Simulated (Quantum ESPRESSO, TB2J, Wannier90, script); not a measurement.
# TiAu: a test of exchange couplings that could not be completed, part 2 of 2

Aim: exchange couplings of TiAu from a Wannier model, and a test of them on the energies of other orders.

Quantum ESPRESSO, Wannier90 and TB2J; PBE, plane waves, collinear spins.

So far. Step 2 (The magnetic state): The run ends ferromagnetic, in the typed pattern.

## 7. Couplings by TB2J

Launch:

```bash
$ OMP_NUM_THREADS=1 wann2J.py --posfile POSCAR --efermi 17.7166 --kmesh 5 9 5 --elements Ti --prefix_up w_up --prefix_down w_dn --emin -10.0 --nz 60 --rcut 8 --np 1 --output_path TB2J_results > tb2j.out
```

Numbers of over 12 decimals in the logs are rounded to 6 here.

The log of the run:

```text
TB2J version 0.9.22
Copyright (C) 2018-2026  TB2J group.
This software is distributed with the 2-Clause BSD License, without any warranty. For more details, see the LICENSE file delivered with this software.
Reading atomic structure from file ./POSCAR.
Reading Wannier90 hamiltonian: spin up.
Reading Wannier90 hamiltonian: spin down.
Starting to calculate exchange.
Using CPU for calculation.
starting to prepare eigenvalues and eigenvectors for 225 k-points...
Finished preparing eigenvalues and eigenvectors.
starting to prepare eigenvalues and eigenvectors for 225 k-points...
Finished preparing eigenvalues and eigenvectors.
A gap is found at -9.954518, set emin to it.
Green's function Calculation started.
All calculation finished. The results are in TB2J_results directory.
```

The first shells as TB2J gives them (meV; mean, least and largest), not tested:

| pair | distance (Å) | pairs | mean | least | largest |
| --- | --- | --- | --- | --- | --- |
| Ti-Ti | 2.914 | 4 | 25.6 | 25.5 | 25.6 |
| Ti-Ti | 2.955 | 4 | 11.5 | 11.5 | 11.5 |
| Ti-Ti | 3.920 | 4 | -0.576 | -0.597 | -0.555 |
| Ti-Ti | 4.150 | 8 | -1.60 | -1.61 | -1.58 |
| Ti-Ti | 4.615 | 4 | 0.235 | 0.235 | 0.235 |

## 8. Order ferro ++

The input, order.in:

```
&control
  calculation = 'scf', prefix = 'w', outdir = './tmp', pseudo_dir = './pseudo'
/
&system
  ibrav = 0, nat = 4, ntyp = 2
  ecutwfc = 76
  occupations = 'smearing', smearing = 'fd', degauss = 0.003675
  nspin = 2
  starting_magnetization(1) = 0.125
/
&electrons
  conv_thr = 1e-07, mixing_beta = 0.25, mixing_mode = 'local-TF', electron_maxstep = 100
/
CELL_PARAMETERS angstrom
 4.61507137 0.00000000 0.00000000
 0.00000000 2.95519440 0.00000000
 0.00000000 0.00000000 4.94751300
ATOMIC_SPECIES
 Ti 1.0 Ti.upf
 Au 1.0 Au.upf
ATOMIC_POSITIONS crystal
 Ti 0.25000000 0.00000000 0.82019051
 Ti 0.75000000 0.00000000 0.17980949
 Au 0.25000000 0.50000000 0.32411048
 Au 0.75000000 0.50000000 0.67588952
K_POINTS automatic
 7 10 6 0 0 0
```

Launch:

```bash
$ OMP_NUM_THREADS=1 mpirun -n 4 pw.x -nk 4 -in order.in > order.out
```

The log of the run:

```text
[excerpt: banner, timings and solver notes left out]
[banner, memory and clock lines left out]
     bravais-lattice index     =            0
     lattice parameter (alat)  =       8.7212  a.u.
     unit-cell volume          =     455.3528 (a.u.)^3
     number of atoms/cell      =            4
     number of atomic types    =            2
     number of electrons       =        62.00
[...]
xc contribution           =    -139.15629569 Ry
     ewald contribution        =    -586.95251069 Ry
     total magnetization       =     1.89 Bohr mag/cell
     absolute magnetization    =     1.93 Bohr mag/cell
     convergence has been achieved in  13 iterations
     XML data file, charge density, pseudopotentials, collected wavefunctions
                                        0.00s GPU  (    3252 calls)
                                        0.00s GPU  (    3252 calls)
[key lines of the parts left out:]
!    total energy              =    -830.34110171 Ry
the Fermi energy is    17.7199 ev
```

Elapsed: 2.7 min, on 4 MPI ranks.

The run ends ferromagnetic, with a largest moment of 0.75 μB and 0.005 eV an atom from the first run.

## 9. Order antiferro +−

Changes to order.in since step 8:

```diff
@@ -4,3 +4,3 @@
 &system
-  ibrav = 0, nat = 4, ntyp = 2
+  ibrav = 0, nat = 4, ntyp = 3
   ecutwfc = 76
@@ -9,2 +9,3 @@
   starting_magnetization(1) = 0.125
+  starting_magnetization(2) = -0.125
 /
@@ -18,7 +19,8 @@
 ATOMIC_SPECIES
- Ti 1.0 Ti.upf
+ Ti1 1.0 Ti.upf
+ Ti2 1.0 Ti.upf
  Au 1.0 Au.upf
 ATOMIC_POSITIONS crystal
- Ti 0.25000000 0.00000000 0.82019051
- Ti 0.75000000 0.00000000 0.17980949
+ Ti1 0.25000000 0.00000000 0.82019051
+ Ti2 0.75000000 0.00000000 0.17980949
  Au 0.25000000 0.50000000 0.32411048
```

The log of the run:

```text
[excerpt: banner, timings and solver notes left out]
[banner, memory and clock lines left out]
     bravais-lattice index     =            0
     lattice parameter (alat)  =       8.7212  a.u.
     unit-cell volume          =     455.3528 (a.u.)^3
     number of atoms/cell      =            4
     number of atomic types    =            3
     number of electrons       =        62.00
[...]
xc contribution           =    -139.09652158 Ry
     ewald contribution        =    -586.95251069 Ry
     total magnetization       =    -0.00 Bohr mag/cell
     absolute magnetization    =     0.03 Bohr mag/cell
     convergence has been achieved in  40 iterations
     XML data file, charge density, pseudopotentials, collected wavefunctions
                                        0.00s GPU  (   11867 calls)
                                        0.00s GPU  (   11867 calls)
[key lines of the parts left out:]
!    total energy              =    -830.33192725 Ry
the Fermi energy is    17.7200 ev
```

Wall time 9.3 min (4 MPI ranks); 37 min of CPU time.

The run ends non-magnetic, with a largest moment of 0.01 μB and 0.036 eV an atom from the first run.

## 10. Order antiferro q=(0,1/2,1/2) +−+−

The input, order.in:

```
&control
  calculation = 'scf', prefix = 'w', outdir = './tmp', pseudo_dir = './pseudo'
/
&system
  ibrav = 0, nat = 8, ntyp = 3
  ecutwfc = 76
  occupations = 'smearing', smearing = 'fd', degauss = 0.003675
  nspin = 2
  starting_magnetization(1) = 0.125
  starting_magnetization(2) = -0.125
/
&electrons
  conv_thr = 1e-07, mixing_beta = 0.25, mixing_mode = 'local-TF', electron_maxstep = 100
/
CELL_PARAMETERS angstrom
 4.61507137 0.00000000 0.00000000
 0.00000000 5.91038880 0.00000000
 0.00000000 2.95519440 4.94751300
ATOMIC_SPECIES
 Ti1 1.0 Ti.upf
 Ti2 1.0 Ti.upf
 Au 1.0 Au.upf
ATOMIC_POSITIONS crystal
 Ti1 0.25000000 0.58990475 0.82019051
 Ti2 0.25000000 0.08990474 0.82019051
 Ti1 0.75000000 0.91009525 0.17980949
 Ti2 0.75000000 0.41009525 0.17980949
 Au 0.25000000 0.08794476 0.32411048
 Au 0.25000000 0.58794476 0.32411048
 Au 0.75000000 0.91205524 0.67588952
 Au 0.75000000 0.41205524 0.67588952
K_POINTS automatic
 7 6 6 0 0 0
```

The log of the run:

```text
[excerpt: banner, timings and solver notes left out]
[banner, memory and clock lines left out]
     bravais-lattice index     =            0
     lattice parameter (alat)  =       8.7212  a.u.
     unit-cell volume          =     910.7056 (a.u.)^3
     number of atoms/cell      =            8
     number of atomic types    =            3
     number of electrons       =       124.00
[...]
xc contribution           =    -278.19430187 Ry
     ewald contribution        =   -1173.90502138 Ry
     total magnetization       =    -0.00 Bohr mag/cell
     absolute magnetization    =     0.00 Bohr mag/cell
     convergence has been achieved in  17 iterations
     XML data file, charge density, pseudopotentials, collected wavefunctions
                                        0.00s GPU  (    2880 calls)
                                        0.00s GPU  (    2880 calls)
[key lines of the parts left out:]
!    total energy              =   -1660.66385962 Ry
the Fermi energy is    17.7177 ev
```

Run time: 10 min. Hardware: 4 MPI ranks; 41 min of CPU time.

The run ends non-magnetic, with a largest moment of 0.00 μB and 0.036 eV an atom from the first run.

## 11. What came out

```yaml
test_of_the_couplings: not completed
```

In words: No other order kept its typed signs at an energy within 1 eV a magnetic atom, so there is no difference of energies to predict.

[Logs and program files are shortened in this print: banners, set-up blocks, solver, clock and traceback lines can be left out without a mark of their own.]

[Logs are printed without paths, hosts, clocks, repeated set-up lines and the standing remarks that a program may print on its own settings, such as how far it seeks lower states.]

[Hosts, paths, dates, database ids (printed as entryN), source tags and the programs' standing remarks are cut or masked in the printed files.]

[Where a cell is said to come from a database of computed structures, the database is the Materials Project.]

[Lattice constants of own cells that a recipe calls measured were typed without a cited source.]

[This study's Quantum ESPRESSO runs used version 7.5.]
